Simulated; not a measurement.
**The (110) face of SnP (12-atom slab): surface electronic structure**

Wanted: the bands by layer, the work function or ionisation potential, and valence spectra of the (110) face of SnP (12-atom slab).

Calculated with an electronic-structure code; DFT, PBEsol, plane-wave PAW, default files, scalar-relativistic, in the first sound run; inputs show where later runs differ.

This is a report of a sequence of runs, with most program output left out.

### Step 1. Starting point

It takes space group I4mm (No. 107, tetragonal). Conventional cell: a = 3.831 Å, b = 3.831 Å, c = 5.963 Å, α = 90.00°, β = 90.00°, γ = 90.00°. Nearest to Sn lie 5 P at 2.55 to 2.74 Å. Nearest to P lie 5 Sn at 2.55 to 2.74 Å. Farther neighbours are not listed.

### Step 2. The crystal that the slab is cut from

The crystal itself, as given and without relaxation, is the reference for what the surface changes.

Input file input.yaml:

```yaml
crystal:
  lattice:
    - [-1.9155, 1.9155, 2.9815]
    - [1.9155, -1.9155, 2.9815]
    - [1.9155, 1.9155, -2.9815]
  atoms:
    - { symbol: Sn, position: [0.0, 0.0, 0.0] }
    - { symbol: P, position: [0.428, 0.428, 0.0] }
kpoints:
  mp_grid: { grid: [8, 8, 8] }
scf:
  occupations: { method: fermi_dirac, width: 0.02 }
  n_extra_bands: 4
hamiltonian:
  xc: pbesol
  pseudopotentials: { kind: paw }
output:
  forces: true
  stress: true
```

Launch:

```sh
$ dft run input.yaml --threads 4 --pin off --max-ram 14336MiB --backend cpu --events-out ev --progress --plain --runs-dir out
```

Wall time 1.2 s (4 threads of Arm Neoverse V1, shared host); peak memory 0.35 GiB; 4.1 s of CPU time.

Numbers from this step:

| Item | Value |
| --- | --- |
| free energy | -6689.9030 eV |
| energy at zero smearing | -6689.9024 eV |
| smearing term TS | 0.001158 eV |
| Fermi energy | 10.06 eV |
| symmetry operations | 8 |
| pressure | 0.3438 GPa |

The largest force, 0.30 eV/Å, shows that the atoms would still move at this level, mesh and basis.

### Step 3. Relaxation

System of this step: SnP. The cell holds 12 atoms: 6 P and 6 Sn. Its edges and angles: a = 4.028 Å, b = 5.418 Å, c = 26.545 Å, α = 90.0°, β = 90.0°, γ = 132.3°. It derives from SnP. How the cell was made: stoichiometric; both faces alike. Regions: L1, 2 atoms (1 Sn and 1 P); L2, 2 atoms (1 Sn and 1 P); L3, 2 atoms (1 P and 1 Sn); rest, 6 atoms (3 P and 3 Sn). Vacuum lies along c.

Levels and vacuum steps follow bond lengths, so the atoms are relaxed first. 4 atoms are held to stand for the bulk.

Input file input.yaml:

```yaml
crystal:
  lattice:
    - [4.0283523617, 0.0, 0.0]
    - [-3.6433160961, 4.0099089546, 0.0]
    - [0.0, 0.0, 26.5446303936]
  atoms:
    - { symbol: P, position: [0.856, 0.428, 0.755129384] }
    - { symbol: Sn, position: [1.0, 1.0, 0.755129384] }
    - { symbol: P, position: [0.856, 0.928, 0.65307763] }
    - { symbol: Sn, position: [1.0, 0.5, 0.65307763] }
    - { symbol: P, position: [0.856, 0.428, 0.551025877] }
    - { symbol: Sn, position: [1.0, 1.0, 0.551025877] }
    - { symbol: P, position: [0.856, 0.928, 0.448974123] }
    - { symbol: Sn, position: [1.0, 0.5, 0.448974123] }
    - { symbol: P, position: [0.856, 0.428, 0.34692237] }
    - { symbol: Sn, position: [1.0, 1.0, 0.34692237] }
    - { symbol: P, position: [0.856, 0.928, 0.244870616] }
    - { symbol: Sn, position: [1.0, 0.5, 0.244870616] }
kpoints:
  mp_grid: { grid: [8, 8, 1] }
scf:
  occupations: { method: fermi_dirac, width: 0.02 }
  n_extra_bands: 11
hamiltonian:
  xc: pbesol
  pseudopotentials: { kind: paw }
output:
  forces: true
  write_potential: true
  volumetric_format: []
relax:
  f_tol: 0.03
  max_steps: 45
  constraints: [{ sites: [4, 5, 6, 7] }]
```

Run time: 73 s. Hardware: 4 threads; peak memory 1.2 GiB.

The steps of the relaxation:

```
step  energy less that of the first step (eV)  largest force component (eV/Å)
   1                                   0.0000                          0.4305
   2                                  -0.0706                          0.4296
   3                                  -0.1186                          0.0496
   4                                  -0.1198                          0.0144
```

The run keeps the 4 symmetry operations that it works with, so distortions that break them were not tested.

The atoms that moved most (Å):

```
atom      dx      dy      dz  length
 Sn2  -0.008  -0.007  -0.117   0.117
Sn12  -0.008  -0.007   0.117   0.117
 Sn4  -0.039  -0.036   0.052   0.074
Sn10  -0.039  -0.036  -0.052   0.074
  P1   0.040   0.037  -0.036   0.065
 P11   0.040   0.037   0.036   0.065
  P3   0.005   0.005  -0.026   0.027
  P9   0.005   0.005   0.026   0.027
```

This step gave:

```yaml
free_energy: -40138.4281 eV
energy_at_zero_smearing: -40138.4240 eV
smearing_term_ts: 0.008055 eV
fermi_energy: 4.377 eV
symmetry_operations: 4
work_function_upper_face: 4.294 eV
work_function_lower_face: 4.294 eV
```

The relaxation ends 10.0 meV an atom lower, with a largest force component of 0.014 eV/Å on the free atoms.

### Step 4. Layer-resolved bands, DOS and potential

This is the main run. States are solved along the surface zone's path and weighed by where they lie along the normal, since photoemission sees the top layers.

Input file input.yaml:

```yaml
crystal:
  lattice:
    - [4.0283523617, 0.0, 0.0]
    - [-3.6433160961, 4.0099089546, 0.0]
    - [0.0, 0.0, 26.5446303936]
  atoms:
    - { symbol: P, position: [0.8742256631, 0.4371128316, 0.7537837332] }
    - { symbol: Sn, position: [0.9963707094, 0.9981853547, 0.7507354753] }
    - { symbol: P, position: [0.8584623356, 0.9292311678, 0.6521059788] }
    - { symbol: Sn, position: [0.9821673423, 0.4910836711, 0.6550404195] }
    - { symbol: P, position: [0.856, 0.428, 0.551025877] }
    - { symbol: Sn, position: [1.0, 1.0, 0.551025877] }
    - { symbol: P, position: [0.856, 0.928, 0.448974123] }
    - { symbol: Sn, position: [1.0, 0.5, 0.448974123] }
    - { symbol: P, position: [0.8584623356, 0.4292311678, 0.3478940212] }
    - { symbol: Sn, position: [0.9821673423, 0.9910836711, 0.3449595805] }
    - { symbol: P, position: [0.8742256631, 0.9371128316, 0.2462162668] }
    - { symbol: Sn, position: [0.9963707094, 0.4981853547, 0.2492645247] }
kpoints:
  mp_grid: { grid: [10, 10, 1] }
scf:
  occupations: { method: fermi_dirac, width: 0.02 }
  n_extra_bands: 15
hamiltonian:
  xc: pbesol
  pseudopotentials: { kind: paw }
output:
  forces: true
  write_potential: true
  volumetric_format: []
  dos:
    projected: true
    de: 0.05
    e_range: [-30, 12]
    method: { smearing: { sigma: 0.12, scheme: gaussian } }
  eigenstates:
    kpoints:
      - [0.5, 0.0, 0.0]
      - [0.4375, 0.0, 0.0]
      - [0.375, 0.0, 0.0]
      - [0.3125, 0.0, 0.0]
      - [0.25, 0.0, 0.0]
      - [0.1875, 0.0, 0.0]
      # [... 20 more points ...]
      - [0.07142857, 0.07142857, 0.0]
      - [0.03571429, 0.03571429, 0.0]
    e_range: [-8.0, 6.0]
    unfold:
      supercell_matrix: [[1, 0, 0], [0, 1, 0], [0, 0, 1]]
      layers:
        axis: 3
        edges: [0.095527, 0.298579, 0.450628, 0.549372, 0.704412, 0.904472]
```

It took 78 s on 4 threads; peak memory 1.6 GiB; 5.1 min of CPU time.

This step gave:

```yaml
free_energy: -40138.4414 eV
energy_at_zero_smearing: -40138.4386 eV
smearing_term_ts: 0.005539 eV
fermi_energy: 4.420 eV
zero_of_energy: Fermi level
share_of_occupied_states_in_no_projected_shell: 0.0042 of the occupied states in the window
dos_at_the_fermi_level: 4.599 states/eV/cell
work_function_upper_face: 4.244 eV
work_function_lower_face: 4.244 eV
```

A(k,E), total over k along the path and E. Zero: Fermi level.

Ten even steps from '_' (0.14 eV⁻¹) to '@' (6.54 eV⁻¹), each cell a mean:
```
====::::**##@@**==**######%%@@@@++%%========--++==++**@@**==**######%%@@
::::..::****========--==**@@@@@@%%@@::::--::::::******--======--==**@@@@
________..::....::..__::**######%%--....______::--==--....::..__::**####
__________....__..____::++##++++##==..__________........__..____::++##++
::....::::==--::::::------++%%%%##==++::......::::--==--::::::------++%%
....__..--::--::::::--------****====::====--::..::------::::::--------**
..::::::==++--::..::--::..--......----::--::----==++--==::..::--::..--..
..::::--====::==--==::::==--::::::..------::--++**==--::==--==::::==--::
......----==**==++++**##@@######++--::------++==::--**++++++++**##@@####
::::--======##******##@@####%%%%**--++--::------==++**%%******##@@####%%
::--==--**++++##%%****##**##++++****--**++==++====##++**##%%****##**##++
::--==**==--==##**##**++++--====**++++==****++++##----==##**##**++++--==
******%%==----++##**++::..--....--++++==--====++++----==++##**++::..--..
**####----==**++++**--..::..------++==++++++**%%======**++++**--..::..--
******==::++++++==----..__..____..--==----++%%++====++======----..__..__
****::--++++==------::::::__________==----++--..::--::::------::::::____
==------**==--::::::::--______________====--______--==--::::::::--______
==--==++--::--======::::::____________....______::::..--======::::::____
++====--::::--==--==::....__________..::::..__..::..::--==--==::....____
--==++----==--____..==::..::____..::..::::::----..::----____..==::..::__
**++++====::________::--::::------::::::::====----==--________::--::::--
----::::..____________--------------==++++========--____________--------
```
Columns: k along the path (Å⁻¹) from 0 to 4.30 (not evenly spaced); rows upwards: E (eV) from -7.7 to 2.87.

A(k,E), top over k along the path and E. Zero: Fermi level.

Ten even steps from '0' (0.02 eV⁻¹) to '9' (1.16 eV⁻¹), each cell a mean:
```
442268876657789969444434468866657789
112356333334599997333332576333334599
000012101002689983211012342001002689
000001100001476673100000111000001476
222224322223459984421112233222223459
110133422236644446333421235322236644
122247631254231114642223585621254231
223353253533432221455336733253533432
111443556667889953246686334556667889
223643567778777783423333545767778777
235344579776553357343354465579776553
235534476654324455545545644576654324
565653457531131124533446643457531131
677344654521202223455577444554521202
665435444331010001334453324434331010
652344333332100000233310122333332100
433344322222000000023100024322222000
333432233322100000011000131233322100
334322321221200000112101312321221200
455333100032221112222233223100032221
544331000013233333322443332000013233
211100000002334443445444310000002334
```
Columns: k along the path (Å⁻¹) from 0 to 4.30 (not evenly spaced); rows upwards: E (eV) from -7.7 to 2.87.

A(k,E), middle over k along the path and E. Zero: Fermi level.

Ten even steps from '0' (0.02 eV⁻¹) to '9' (1.16 eV⁻¹), each cell a mean:
```
332155943366678856444435345843366678
321144443424577769222221545343424577
000012113102665563110001243013102665
000001101002464464100000111101002464
111124322233246663421011234322233246
110131222221226642243321221222221226
112232111111131113113333431111111131
111334222311342211211124442122311342
101224644456854443222122127544456854
112324755569667743422222346855569667
123264466676664454354333464566676664
233542366754523344435655633366754523
655822356542131145433444533456542131
557223544521114435444457333444521114
456435455321021113333486435445321021
662355432322200000433531332232322200
533254311133000000145300034211133000
323521234321200000011000211234321200
444211343411100000122101111343411100
223224300141110012111232113300141110
444452000023113332111222243000023113
543210000003321111234323430000003321
```
Columns: k along the path (Å⁻¹) from 0 to 4.30 (not evenly spaced); rows upwards: E (eV) from -7.7 to 2.87.

Peaks of A(k,E) at the labelled points: for each region the eleven nearest the zero at most, each over 6 % of that point's highest, and the highest may be left out; weight and spread sum the levels within three half widths or 0.3 eV, so near peaks share levels. Peaks of the spectral function, the first 40 of 152 rows:

```
point  weight on  E (eV)  A (1/eV)  weight near the peak  rms spread of levels (eV)
(½,0)      total      -4      4.33                     5                      0.315
(½,0)      total   -3.78     4.313                     5                      0.307
(½,0)      total   -3.22     5.147                     5                      0.238
(½,0)      total   -2.36     2.265                     2                      0.289
(½,0)      total    -1.8     2.094                     2                      0.289
(½,0)      total   -0.88     1.923                     1                          0
(½,0)      total    0.02     1.932                     1                          0
(½,0)      total     0.7     1.898                     1                          0
(½,0)      total    2.18     2.159                     2                      0.261
(½,0)        top   -4.22     0.862                 1.058                      0.334
(½,0)        top   -3.76     0.831                 1.245                      0.388
(½,0)        top   -3.22     0.812                 0.878                      0.252
(½,0)        top   -2.36     0.449                 0.408                      0.289
(½,0)        top    -1.8     0.417                 0.408                      0.289
(½,0)        top   -0.88     0.429                 0.231                          0
(½,0)        top       0     0.355                 0.182                          0
(½,0)        top     0.7     0.356                 0.189                          0
(½,0)        top    2.74      0.63                 0.821                      0.301
(½,0)     middle   -4.72     0.948                 0.955                      0.309
(½,0)     middle   -3.22     0.927                 0.819                      0.201
(½,0)     middle   -2.38     0.326                 0.262                      0.288
(½,0)     middle    -1.8     0.271                 0.262                      0.288
(½,0)     middle   -0.88      0.26                 0.132                          0
(½,0)     middle    0.02     0.316                 0.167                          0
(½,0)     middle     0.7     0.294                 0.153                          0
(½,0)     middle    2.18     0.463                 0.361                      0.248
    Γ      total    -3.7     3.726                     6                      0.405
    Γ      total   -3.16     5.563                     5                       0.28
    Γ      total   -2.36     5.672                     6                      0.281
    Γ      total   -1.52     5.218                     6                      0.356
    Γ      total   -0.68     2.621                     2                      0.194
    Γ      total    0.14     2.154                     1                          0
    Γ      total    0.74     2.077                     2                      0.302
    Γ      total    1.94     2.609                     3                      0.249
    Γ      total    2.56     3.717                     4                      0.305
    Γ        top   -5.36      0.61                 0.485                      0.229
    Γ        top   -4.42     0.564                 0.447                      0.197
    Γ        top   -3.18     0.965                 0.802                      0.253
    Γ        top   -2.12     1.204                 1.207                      0.263
    Γ        top   -1.38     0.919                 0.934                      0.311
```

The DOS has structure finer than the step of the table below, so its rows give means over 2 eV, whole bins alone (the curve runs from -23.4 to 2.58 eV). Peaks (eV: height): total -21.4: 209; P 3p -3.2: 4.56, -2.6: 5.34, -1.8: 5.88, 0.7: 3.08; Sn 5p -10.4: 1.87, -3.2: 2.58, 0.7: 2.03, 2.5: 5.32; Sn 5s -7.5: 3.36, -6.9: 2.84, -6.2: 1.85, 0.7: 1.44; P 3s -10.4: 4.95, -10.1: 4.84, -6.2: 0.977, 2.4: 0.830.

DOS against E, zero at the Fermi level; means over each step; values in states/eV/cell:

```
E (eV)    total     P 3p    Sn 5p   Sn 5s    P 3s    Sn 4d
   -22     30.0   0.0572  0.00827  8.0e-4  0.0274     29.9
   -20  0.00137        0        0       0       0  0.00137
   -18        0        0        0       0       0        0
   -16        0        0        0       0       0        0
   -14   0.0508  0.00101  0.00358  0.0216  0.0245        0
   -12     2.52    0.138    0.568   0.598    1.20  0.00492
   -10     3.43   0.0876    0.757   0.324    2.23   0.0208
    -8     2.92    0.999    0.182    1.48   0.237  0.00530
    -6     3.21     1.09    0.436    1.12   0.533  0.00667
    -4     5.52     2.95     1.88   0.384   0.248   0.0124
    -2     7.31     4.74     1.90   0.348   0.212   0.0222
     0     4.41     1.88     1.33   0.815   0.233  0.00809
```

Simulated valence spectra by photon energy, shown to 13 eV, since a deeper line would dwarf them at some energies; the 100 % can be that line's tail at the edge; this run's widths, added to any smearing of the DOS itself: Gaussian 0.3 eV, Lorentzian 0.05 eV. The intensity by binding energy, zero at the Fermi level; values in % of the maximum within 13 eV:

```
binding energy (eV)  21.2 eV  100 eV  400 eV  1486.7 eV  5414.7 eV
               -1.0    0.420   0.421   0.363      0.294      0.285
               -0.5    0.934   0.864   0.722      0.589      0.636
                0.0     27.5    22.2    18.7       16.4       20.3
                0.5     38.4    34.9    28.2       23.4       28.7
                1.0     54.9    52.9    39.3       27.2       29.5
                1.5     91.4    93.8    64.3       37.5       33.9
                2.0     93.6    92.1    64.2       38.5       34.3
                2.5     88.7    79.0    58.2       37.8       34.8
                3.0     79.8    65.4    50.9       35.4       33.8
                3.5     75.9    58.5    47.0       34.4       34.2
                4.0     64.0    49.5    40.7       31.8       33.4
                4.5     44.5    33.8    30.4       26.0       29.2
                5.0     34.9    31.3    28.9       26.0       30.3
                5.5     16.3    20.8    19.9       19.0       24.1
                6.0     14.3    28.4    27.8       27.8       37.4
                6.5     15.7    34.4    33.7       34.4       48.8
                7.0     25.0    50.6    50.7       53.3       79.8
                7.5     24.6    47.9    50.4       55.6       88.9
                8.0     12.6    22.6    25.0       28.3       46.6
                8.5     2.14    3.82    4.10       4.50       6.94
                9.0    0.452    1.06    1.16       1.20       1.29
                9.5     1.54    5.42    5.17       4.81       4.51
               10.0     25.4    71.9    72.8       72.3       70.3
               10.5     41.4    91.2    94.4       96.5       98.0
               11.0     21.2    40.5    49.2       58.0       65.9
               11.5        -    28.7    34.6       40.6       48.1
               12.0        -    20.8    25.9       31.2       38.7
               12.5        -    12.8    17.2       21.6       28.1
```

(Part 1 of 3 ends here.)

[Logs are printed without paths, hosts, clocks, repeated set-up lines and the standing remarks that a program may print on its own settings, such as how far it seeks lower states.]

[Hosts, paths, dates, database ids (printed as entryN), source tags and the programs' standing remarks are cut or masked in the printed files.]

[Maps of the electrostatic potential energy from the program leave out the sawtooth potential of an applied field or a dipole correction, so their vacuum need not be flat; work functions include it.]
